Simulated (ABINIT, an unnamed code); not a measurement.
# CaO (Lime): one GW calculation in two programs, part 2 of 2

Wanted: a cross-check of GW on CaO (Lime) between programs and kinds of potentials.

ABINIT 10.8.3 and the unnamed code; PBE and many-body steps on it, plane waves. Known limits of the many-body steps: not at the basis limit.

So far. Step 3 (Screening, 6×6×6 mesh, 214 bands, screening to 283 eV): Local fields lower ε∞ by 9 %. Step 4 (ABINIT, norm-conserving, Godby-Needs plasmon pole): The gap on the mesh goes from 3.66 eV to 5.87 eV, a correction of +2.21 eV.

### Step 5. The unnamed code, norm-conserving, Godby-Needs plasmon pole

This step: unnamed code; G0W0 on PBE, plane waves, norm-conserving pseudopotentials.

Now the one-shot GW correction: screening in the RPA, then the self-energy of the levels asked for.

Input file input.yaml:

```yaml
crystal:
  lattice:
    - [0.0, 2.4065, 2.4065]
    - [2.4065, 0.0, 2.4065]
    - [2.4065, 2.4065, 0.0]
  atoms:
    - { symbol: Ca, position: [0.0, 0.0, 0.0] }
    - { symbol: O, position: [0.5, 0.5, 0.5] }
kpoints:
  mp_grid: { grid: [6, 6, 6] }
hamiltonian:
  xc: pbe
  pseudopotentials: { kind: nc, accuracy: standard }
scf:
  occupations: { method: fixed }
gw:
  n_empty_bands: 206
  ecut_chi: 283.0
  qp_bands: [v2, c2]
  qp_kpoints: [[0.0, 0.0, 0.0], [0.5, 0.5, 0.0]]
  screening: { model: godby_needs }
  pair_densities: pseudo
  plasmon_pole_fit_frequency: 28.1335
basis:
  ecutwfc: 979.61
```

Run with:

```bash
dft run input.yaml --threads 8 --pin off --max-ram 14745MiB --backend cpu --events-out ev --progress --plain --runs-dir out
```

Numbers of over 12 decimals in the logs are rounded to 6 here.

What it wrote:

```text
Warning: basis.ecutwfc = 979.61 eV is below the records' recommended 1142.878222 eV, and the density's cutoff is lower with it unless basis.ecutrho_ratio is high enough to keep the records' density cutoff: compare with a run at a higher cutoff
Engine: dft, aarch64-unknown-linux-gnu
Pseudopotentials: kind: nc
Pseudopotential: Ca, nc, valence charge 10, recommended cutoff 925.187132 eV (normal), Ca.nc.paw (PseudoDojo's, or run here from an input of PseudoDojo's; its table is named by hamiltonian.pseudopotentials.accuracy)
Pseudopotential: O, nc, valence charge 6, recommended cutoff 1142.878222 eV (normal), O.nc.paw (PseudoDojo's, or run here from an input of PseudoDojo's; its table is named by hamiltonian.pseudopotentials.accuracy)
Functional definition: PBE
  parameter kappa = 0.804
  parameter beta = 0.066725
  exchange = pbe_x(kappa = kappa, mu = beta*pi^2/3)
  correlation = pbe_c(beta = beta)
Crystal: 2 atoms, lattice volume = 27.873 Å³
Basis set: ecut = 979.61 eV, 1917 PW (Γ)
Bands: 12, of which v1, the nominal top of the filled ones, is band 8 counted from 1 (7 counted from 0)
Symmetry: 48 space group operations
Space group: Fm-3m (ITA 225), of the structure as read, at distance tolerance 3.0e-5 Å
k-points: 16 of 216
Non-local potential: Ca, projectors of the file, l = 0: 2, l = 1: 2, l = 2: 2
Non-local potential: O, projectors of the file, l = 0: 2, l = 1: 2, l = 2: 1
Initial density: superposition of atomic densities (chi_scale 0.1, normalization cell, long waves kept (reshape's long-wave potential 0.00 eV rms))
Initial wavefunctions: pseudopotential atomic-orbital guess
Functional: x = pbe(κ = 0.804, μ = 0.219515), c = pbe(β = 0.066725)
SCF iter   1: F=—  HF=-1507.829616 eV  |F-HF|=—  |Δ(HF+E_count)|=         —  Δρ=1.02e-1  dr2=2.60e0  ethr=3.10e-3  ⟨swp⟩=5.3  Hψ=1242  notcnv=0  defer=11
preconditioner: auto → none  [insulator: Δε(μ)=2.045 eV  Ē_g=17.582 eV  n_scr=8 (ndim 8)  ℏωp=26.3 eV  f_vac=0.000  ε∞_Penn≈3.2]
SCF iter   2: F=—  HF=-1507.520397 eV  |F-HF|=—  |Δ(HF+E_count)|=   3.09e-1  Δρ=7.83e-2  dr2=1.67e0  ethr=3.10e-3  ⟨swp⟩=3.1  Hψ=565  notcnv=0  defer=14
SCF iter   3: F=—  HF=-1507.142486 eV  |F-HF|=—  |Δ(HF+E_count)|=   3.78e-1  Δρ=1.70e-2  dr2=6.21e-2  ethr=3.10e-3  ⟨swp⟩=3.1  Hψ=342  notcnv=0  defer=27
SCF iter   4: F=—  HF=-1507.153176 eV  |F-HF|=—  |Δ(HF+E_count)|=   1.07e-2  Δρ=5.16e-3  dr2=4.10e-3  ethr=3.88e-4  ⟨swp⟩=3.8  Hψ=436  notcnv=0  defer=29
SCF iter   5: F=—  HF=-1507.155800 eV  |F-HF|=—  |Δ(HF+E_count)|=   2.62e-3  Δρ=6.00e-4  dr2=9.83e-5  ethr=2.56e-5  ⟨swp⟩=2.4  Hψ=287  notcnv=0  defer=27
SCF iter   6: F=—  HF=-1507.155833 eV  |F-HF|=—  |Δ(HF+E_count)|=   3.27e-5  Δρ=1.51e-4  dr2=3.80e-6  ethr=6.15e-7  ⟨swp⟩=2.2  Hψ=300  notcnv=0  defer=28
SCF iter   7: F=—  HF=-1507.155835 eV  |F-HF|=—  |Δ(HF+E_count)|=   1.84e-6  Δρ=2.50e-5  dr2=1.86e-7  ethr=2.37e-8  ⟨swp⟩=3.1  Hψ=329  notcnv=0  defer=32
SCF iter   8: F=-1507.155835 eV  HF=-1507.155835 eV  |F-HF|=9.46e-9  |Δ(HF+E_count)|=   4.54e-8  Δρ=5.86e-6  dr2=1.13e-8  ethr=6.25e-10  ⟨swp⟩=6.4  Hψ=1096  notcnv=0
SCF 1 converged in 8 iterations: F = -1507.155835 eV  dr2 = 1.13e-8
NSCF: frozen V_eff on 16 k-points
G₀W₀ screening: q 1/16
[... further progress lines ...]
NSCF: frozen V_eff on 1 k-points
NSCF: frozen V_eff on 1 k-points
SCF converged after 8 iterations
Free energy (F): -1507.155835 eV
Harris-Foulkes:  -1507.155835 eV  (|F-HF|=9.46e-9)
Internal energy: -1507.155835 eV  (E = F + TS)
E sigma→0 (E₀):  -1507.155835 eV
Fermi energy:    7.745418 eV
--- Per-component energies (eV) ---
  E_band       = -100.184496
  E_kinetic    = 665.381233
  E_local      = -1030.628209  (includes V_loc(G=0)·N_el)
  E_nonlocal   = 20.481974
  E_hartree    = 282.189864
  E_xc         = -316.200799
  E_vxc        = -319.799137  (∫ρ·V_xc dr)
  E_ewald      = -1128.379897
  E_smearing   = -0.000000  (= −TS)
  E_closure    = -0.000000  (closes the sum)
  Σ components = -1507.155835   (vs F -1507.155835, Δ=0.00e0)
--- Band table (eV; the first three rows and the last of 16) ---
  k-point 0: bands = [... 4 lower, -7.7189, 7.7454, 7.7454, 7.7454, 12.4596, 13.9725, 13.9725, 13.9725]
  k-point 1: bands = [... 4 lower, -7.3700, 6.8979, 7.4025, 7.4025, 13.5586, 13.9483, 14.4246, 14.4246]
  k-point 2: bands = [... 4 lower, -6.8045, 5.6550, 6.8203, 6.8203, 14.2732, 15.4626, 15.4626, 15.4717]
  k-point 15: bands = [... 4 lower, -7.2017, 6.5381, 6.6871, 6.9417, 12.7764, 15.3949, 16.0579, 17.2456]
--- G₀W₀: ω_p = 28.1335 eV, 216 q-points, 206 empty bands' worth ---
  eigenvalues of the whole cell's RPA ε∞ on this k-mesh (on a slab, of 1 + 4πα/V) = 3.5690, 3.5690, 3.5690; static W/v taken at q = 0 is 0.280188
  GN-PPA: 7246578/19489515 pairs with Re ω̃² < 0 across q-mesh
  bands read: the sum over 214 bands ends inside a degenerate multiplet in 4 slots, whose members it reads at an even weight; the widest, k=0: bands 213 to 215 (counted from 1) at 2/3 each
    ik  band        ε_KS         Σx   Σc(E_QP)       V_xc       Z   E_QP_lin       E_QP  E_QP is
     0     7      7.7454   -24.6691     4.1796   -19.3872  0.7742     6.6328     6.6432  root
     0     8      7.7454   -24.6691     4.1796   -19.3872  0.7742     6.6328     6.6432  root
     0     9     12.4596    -6.4304    -4.0343   -10.8929  0.8438    12.8885    12.8877  root
     0    10     13.9725    -7.0026    -5.2033   -13.8998  0.8386    15.6760    15.6664  root
    12     7      7.3709   -24.3495     4.2213   -18.9155  0.7744     6.1542     6.1582  root
    12     8      7.3709   -24.3495     4.2213   -18.9155  0.7744     6.1542     6.1582  root
    12     9     11.4074    -5.8994    -4.4580   -11.4299  0.8464    12.4845    12.4799  root
    12    10     15.7676    -8.8326    -5.4084   -16.1123  0.8289    17.6546    17.6389  root
```

Elapsed: 16 s, on 8 threads of Arm Neoverse V2, shared host; peak memory 1.1 GiB; 1.9 min of CPU time.

The column dr2 measures how far the density is from self-consistency, as an energy; F and HF (Harris–Foulkes) agree once it is small.

This step gave:

- G0W0 gap on the points computed: 5.837 eV
- starting gap on the mesh: 3.662 eV
- Z at the valence top: 0.7742
- Z at the conduction bottom: 0.8464
- k of the valence top: 0, 0, 0
- k of the conduction bottom: 0, -0.5, -0.5
- gap by the linearised equation: 5.852 eV

Against G0W0 in ABINIT (6×6×6 mesh, 214 bands, screening to 283 eV, Godby-Needs plasmon pole), the gap moves by −0.031 eV.

### Step 6. The unnamed code, PAW, contour deformation

This step: G0W0 on PBE, plane waves, PAW.

input.yaml, the sections that differ from step 5:

```yaml
hamiltonian:
  xc: pbe
gw:
  n_empty_bands: 206
  ecut_chi: 283.0
  qp_bands: [v2, c2]
  qp_kpoints: [[0.0, 0.0, 0.0], [0.5, 0.5, 0.0]]
  screening: { model: contour_deformation }
# crystal, kpoints, scf: as in step 5
# basis: removed
```

What it wrote:

```text
[...]
Crystal: 2 atoms, lattice volume = 27.873 Å³
Basis set: ecut = 420 eV, 537 PW (Γ)
Bands: 12, of which v1, the nominal top of the filled ones, is band 8 counted from 1 (7 counted from 0)
Symmetry: 48 space group operations
[...]
k-points: 16 of 216
[...]
SCF iter   1: F=—  HF=-2387.721529 eV  |F-HF|=—  |Δ(HF+E_count)|=         —  Δρ=1.15e-3  dr2=3.03e-4  ethr=1.77e-3  ⟨swp⟩=4.5  Hψ=1119  notcnv=0  defer=4
[...]
SCF iter   7: F=-2387.721442 eV  HF=-2387.721442 eV  |F-HF|=5.43e-8  |Δ(HF+E_count)|=   1.05e-7  Δρ=1.48e-5  dr2=6.32e-8  ethr=6.25e-10  ⟨swp⟩=2.1  Hψ=773  notcnv=0
SCF 1 converged in 7 iterations: F = -2387.721442 eV  dr2 = 6.32e-8
[...]
NSCF: frozen V_eff on 16 k-points
G₀W₀ screening: q 1/16
[... further progress lines ...]
[...]
SCF converged after 7 iterations
Free energy (F): -2387.721442 eV
[...]
Internal energy: -2387.721442 eV  (E = F + TS)
E sigma→0 (E₀):  -2387.721442 eV
Fermi energy:    7.648956 eV
[...]
--- Band table (eV; the first three rows and the last of 16) ---
  k-point 0: bands = [... 4 lower, -7.8595, 7.6490, 7.6490, 7.6490, 12.3462, 13.8763, 13.8763, 13.8763]
  k-point 1: bands = [... 4 lower, -7.5065, 6.7976, 7.3051, 7.3051, 13.4499, 13.8520, 14.3295, 14.3295]
  k-point 2: bands = [... 4 lower, -6.9377, 5.5514, 6.7207, 6.7207, 14.1773, 15.3677, 15.3706, 15.3706]
  k-point 15: bands = [... 4 lower, -7.3398, 6.4399, 6.5874, 6.8439, 12.6773, 15.3025, 15.9619, 17.1611]
--- G₀W₀: contour deformation, 6 samples at zero and on the imaginary axis and 2 off it, 216 q-points, 206 empty bands' worth ---
[...]
0     7      7.6490   -25.4674     4.1322   -20.1861  0.7487     6.4809     6.5000  root
     0     8      7.6490   -25.4674     4.1322   -20.1861  0.7487     6.4809     6.5000  root
     0     9     12.3462    -7.5437    -4.0349   -12.1116  0.8293    12.8817    12.8793  root
     0    10     13.8763    -7.5472    -5.2645   -14.5828  0.8095    15.6920    15.6475  root
    12     7      7.2751   -25.2150     4.2050   -19.7904  0.7478     6.0327     6.0556  root
    12     8      7.2751   -25.2150     4.2050   -19.7904  0.7478     6.0327     6.0556  root
    12     9     11.3047    -6.2168    -4.4349   -11.8297  0.8300    12.4962    12.4826  root
    12    10     15.6690    -9.8466    -5.5051   -17.3327  0.7984    17.7091    17.6500  root
```

It took 21 s on 8 threads; peak memory 0.47 GiB; 2.5 min of CPU time.

This step gave:

- G0W0 gap on the points computed: 5.983 eV
- starting gap on the mesh: 3.656 eV
- Z at the valence top: 0.7487
- Z at the conduction bottom: 0.8300
- k of the valence top: 0, 0, 0
- k of the conduction bottom: 0, -0.5, -0.5
- gap by the linearised equation: 6.015 eV

Against G0W0 in ABINIT (6×6×6 mesh, 214 bands, screening to 283 eV, Godby-Needs plasmon pole), the gap moves by +0.115 eV.

### Step 7. The runs together

Times are wall times on the hardware named with each run, good to a factor of about two. A run's time includes the screening step that it read.

```csv
run,mesh,bands,screening cutoff (eV),DFT gap (eV),gap on the mesh (eV),direct (eV),ε∞ used,time
"ABINIT, norm-conserving, Godby-Needs plasmon pole",6×6×6,214,283,3.662,5.868,6.276,3.57,-
"unnamed code, norm-conserving, Godby-Needs plasmon pole",6×6×6,214,283,3.662,5.837,-,3.57,16 s
"unnamed code, PAW, contour deformation",6×6×6,214,283,3.656,5.983,-,3.58,21 s
```

### Step 8. Outcome

* ABINIT, norm-conserving, Godby-Needs plasmon pole: 5.868 eV
* the unnamed code, norm-conserving, Godby-Needs plasmon pole: 5.837 eV
* the unnamed code, PAW, contour deformation: 5.983 eV
* known limits: not at the basis limit

**Reading.** The unnamed code, norm-conserving, Godby-Needs plasmon pole lies −0.031 eV from ABINIT, norm-conserving, Godby-Needs plasmon pole; the starts differ by −0.0004 eV and the shifts by −0.031 eV. The unnamed code solves the quasiparticle equation for its root while ABINIT linearises it; linearised, the unnamed code gives 5.852 eV, −0.016 eV from ABINIT. The unnamed code, PAW, contour deformation lies +0.115 eV from ABINIT, norm-conserving, Godby-Needs plasmon pole; the starts differ by −0.007 eV and the shifts by +0.121 eV. The unnamed code solves the quasiparticle equation for its root while ABINIT linearises it; linearised, the unnamed code gives 6.015 eV, +0.147 eV from ABINIT. Rows with PAW differ in potentials and in the treatment of core-valence exchange; only pairs with norm-conserving files and the same frequency model test the programs themselves. The unnamed code builds its density on the GW mesh itself and its time holds the whole chain; ABINIT read a density from a denser mesh. Bands and cutoff are finite, so the gap is not at the basis limit. The miss can reach some tenths of an eV and take either sign; the mesh is an error of its own. In the G0W0 runs levels were corrected at 2 k points alone, so a gap called «on the mesh» is the least over those, and an edge elsewhere would be missed.

[Paths, hosts, dates, memory and timing lines, banners, echoed tables and standing remarks are left out of the program output.]

[Logs are printed without paths, hosts, clocks, repeated set-up lines and the standing remarks that a program may print on its own settings, such as how far it seeks lower states.]

[Runs of the session that timed out or met a known fault of the program may be left out.]

[Hosts, paths, dates, database ids (printed as entryN), source tags and the programs' standing remarks are cut or masked in the printed files.]

[G0W0 gaps are taken among the corrected bands and points alone; a level outside them can change the order at an edge.]

[Where the unnamed code stands beside ABINIT at settings called matched, ABINIT's density can come from a denser mesh and the files from another edition; pairs whose starting gaps differed by over 0.03 eV were left out, so agreement reads better than it is.]
